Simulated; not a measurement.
# Where Ca_Ge (site 2) puts its levels in the gap of CaGe2O5 (C2/c), part 2 of 2

Charge states of Ca_Ge (site 2) in CaGe2O5 (C2/c), set against the band edges. Model: a cell of 64 host atoms with 1 Ge taken out and 1 Ca put in.

Place-levels on PBEsol runs: charge-transition levels and formation energies with image-charge correction and potential alignment at the atomic sites.

So far: Set-up; The runs of each charge state; place-levels, PBEsol.

## Step 3: place-levels, PBEsol (continued)

Levels between the charges placed, in eV above the valence top:

```tsv
	gap (eV)	(0/−1)	(−1/−2)
PBEsol	2.70	0.98	1.28
```

Corrections by state:

```tsv
charge	moment (μB)	image terms and alignment (eV)	band filling (eV)	ε used	over the lowest of its charge, as the program ranks them, band filling apart (eV)
0	0.0	0.000	-	-	0.000
−1	1.0	0.178	-	principal values (11.68, 12.05, 13.18)	0.000
−2	0.0	0.654	-	principal values (11.68, 12.05, 13.18)	0.000
```

From the program's caveats on the states, each cut to its opening words:

- charge 0: its alignment with the host at atomic sites is doubtful: the mean over the far sites moves by -0.1884 eV from their farther parts to their nearer, more than [...]
- charge 0: the far atoms show a dipole or second moment of the defect's charge, for which the correction takes or leaves out 0.39 eV: further moments aren't read, and the [...]
- charge −1 (1 μB), −2: how wide its charge is, is not read beside other atoms or cores, and a band state would take no correction
- charge −1 (1 μB): its moments differ from the host's by 1.0 Bohr magnetons in all (their sizes sum to 1.0), and by over 0.25 at 2 of the sites, 1 far from the defect: check that [...]
- charge −1 (1 μB): its displacements don't fall off away from the defect: farther atoms stand 0.026 Å off the host's places
- charge −2: its alignment with the host at atomic sites is doubtful: the mean over the far sites moves by +0.0679 eV from their farther parts to their nearer, more than [...]
- charge −2: its displacements don't fall off away from the defect: farther atoms stand 0.04 Å off the host's places

Chemical potentials of the elements' reference phases, run alike. Formation energies (elemental references), with the Fermi level at the valence top and at the conduction bottom (gap 2.70 eV):

```tsv
charge	at valence top (eV)	at conduction bottom (eV)	correction included (eV)
0	2.46	2.46	0.00
−1	3.44	0.75	0.18
−2	4.72	-0.67	0.65
```

(Fermi level (eV), lowest formation energy (eV)): (0.00, 2.46), (0.24, 2.46), (0.49, 2.46), (0.73, 2.46), (0.98, 2.46), (1.22, 2.22), (1.47, 1.78), (1.72, 1.29), (1.96, 0.80), (2.21, 0.31), (2.45, -0.18), (2.70, -0.67)

Transition levels lie at 0.98 eV (0/−1) and 1.28 eV (−1/−2) above the valence top. The formation energy turns negative for some Fermi levels (elemental references), which would push the Fermi level away from there.

## Step 4: Effect of the sampling

The relaxations' own energies give the levels at their sampling, for comparison.

levels.relax_mesh.yaml

```yaml
host:
  run: host.relax.run
states: [qm2.relax.run, qm1_M1.relax.run, q0.relax.run]
chemical_potentials:
  Ge:
    energy: -4253.496485
    dataset: <sha256 of the dataset>
  Ca:
    energy: -1793.730512
    dataset: <sha256 of the dataset>
```

Started as:

```
dft place-levels levels.relax_mesh.yaml -- --threads 4 --pin off --max-ram 6594MiB
```

Numbers of over 12 decimals in the logs are rounded to 6 here.

Log:

```text
(0/-1) 0.971 eV above the valence edge, 1.725 eV under the conduction edge
(-1/-2) 1.272 eV above the valence edge, 1.424 eV under the conduction edge
formation energy of charge 0: +2.434 eV with the Fermi level at the valence edge
formation energy of charge -1: +3.405 eV with the Fermi level at the valence edge
formation energy of charge -2: +4.676 eV with the Fermi level at the valence edge
[...]
[... the lines on each state left out ...]
```

Run time: 7.8 min. Hardware: 4 threads of Arm Neoverse V2, shared host.

Levels between neighbouring charges, in eV above the valence top:

```tsv
	gap (eV)	(0/−1)	(−1/−2)
one point at (¼, ¼, ¼)	2.70	0.97	1.27
a 2×2×2 shifted mesh	2.70	0.98	1.28
```

Going from one point at (¼, ¼, ¼) to a 2×2×2 shifted mesh moves the levels that carry no band-filling term by up to 0.01 eV and formation energies against the elements by up to 0.04 eV.

## Step 5: What a wrong or other choice does

The levels are placed again with one choice changed, to see how much they rest on it.

levels.try0.yaml is levels.point.yaml with these lines changed:

```diff
+epsilon:
+  - [3.75, 0.0, 0.06]
+  - [0.0, 3.98, 0.0]
+  - [0.06, 0.0, 3.94]
+static_epsilon:
+  - [3.75, 0.0, 0.06]
+  - [0.0, 3.98, 0.0]
+  - [0.06, 0.0, 3.94]
```

Started as:

```
dft place-levels levels.try0.yaml -- --threads 4 --pin off --max-ram 6594MiB
```

Log:

```text
(0/-1) 1.247 eV above the valence edge, 1.448 eV under the conduction edge
(-1/-2) 2.051 eV above the valence edge, 0.644 eV under the conduction edge
formation energy of charge 0: +2.459 eV with the Fermi level at the valence edge
formation energy of charge -1: +3.707 eV with the Fermi level at the valence edge
formation energy of charge -2: +5.758 eV with the Fermi level at the valence edge
[...]
[... the lines on each state left out ...]
```

Elapsed: 0.4 s, on 4 threads of Arm Neoverse V2, shared host.

The change: the electronic dielectric constant for relaxed ions.

Levels in eV above the valence top; the changed ones are not the defect's:

```tsv
	gap (eV)	(0/−1)	(−1/−2)
changed	2.70	1.25	2.05
as set up	2.70	0.98	1.28
```

The largest shift is 0.78 eV.

## Step 6: A changed set-up

The levels are placed again with one choice changed, to see how much they rest on it.

levels.try1.yaml is levels.point.yaml with these lines changed:

```diff
+epsilon: 5.17
+static_epsilon: 16.34
```

Started as:

```
dft place-levels levels.try1.yaml -- --threads 4 --pin off --max-ram 6594MiB
```

Log:

```text
(0/-1) 0.950 eV above the valence edge, 1.746 eV under the conduction edge
(-1/-2) 1.162 eV above the valence edge, 1.533 eV under the conduction edge
formation energy of charge 0: +2.459 eV with the Fermi level at the valence edge
formation energy of charge -1: +3.409 eV with the Fermi level at the valence edge
formation energy of charge -2: +4.571 eV with the Fermi level at the valence edge
[...]
[... the lines on each state left out ...]
```

Elapsed: 0.42 s, on 4 threads of Arm Neoverse V2, shared host.

The change: dielectric constants a third too high.

Levels in eV above the valence top; the changed ones are not the defect's:

```tsv
	gap (eV)	(0/−1)	(−1/−2)
changed	2.70	0.95	1.16
as set up	2.70	0.98	1.28
```

The largest shift is 0.11 eV.

## Step 7: Outcome

* gap of the host: 2.70 eV (PBEsol)
* level (0/minus 1): 0.98 eV above the valence top
* level (minus 1/minus 2): 1.28 eV above the valence top
* lowest of the charges placed, just above the valence top (0.02 eV): 0
* lowest of the charges placed, just below the conduction bottom (0.02 eV): −2
* lowest formation energy at mid-gap of the charges run, elemental references: 2.02 eV

Of the charges placed (−2, −1 and 0), the lowest changes at 0.98 eV (0/−1) and 1.28 eV (−1/−2) above the valence top, in a gap of 2.70 eV. Charges above 0 and below −2 were not placed, so these runs say nothing of levels that involve them. States placed: 0 at 0 μB; −1 at 1 μB; −2 at 0 μB. Other spin states or structures, where not listed, weren't placed. Going from one point at (¼, ¼, ¼) to a 2×2×2 shifted mesh moves the levels that carry no band-filling term by up to 0.01 eV and formation energies against the elements by up to 0.04 eV. The program doubts the alignment of potentials for at least one state, a sign that the cell is small. Keep in mind: the images are only 7.4 Å apart; PBEsol makes the gap too small and tends to spread out bound carriers; where a gas molecule sets a chemical potential or the host's formation energy, its binding is uncorrected.

[Logs are printed without paths, hosts, clocks, repeated set-up lines and the standing remarks that a program may print on its own settings, such as how far it seeks lower states.]

[Hosts, paths, dates, database ids (printed as entryN), source tags and the programs' standing remarks are cut or masked in the printed files.]

[Where a table of states has a column of steps, it counts the stored structures, which are thinned; the runs took as many ionic steps or more.]

[A defect's name tells the site on which it was built; relaxed atoms can leave that site.]

[For some hosts the program warned that the k-mesh of the response run may be too coarse for force constants and the static dielectric constant; such warnings are not shown here.]
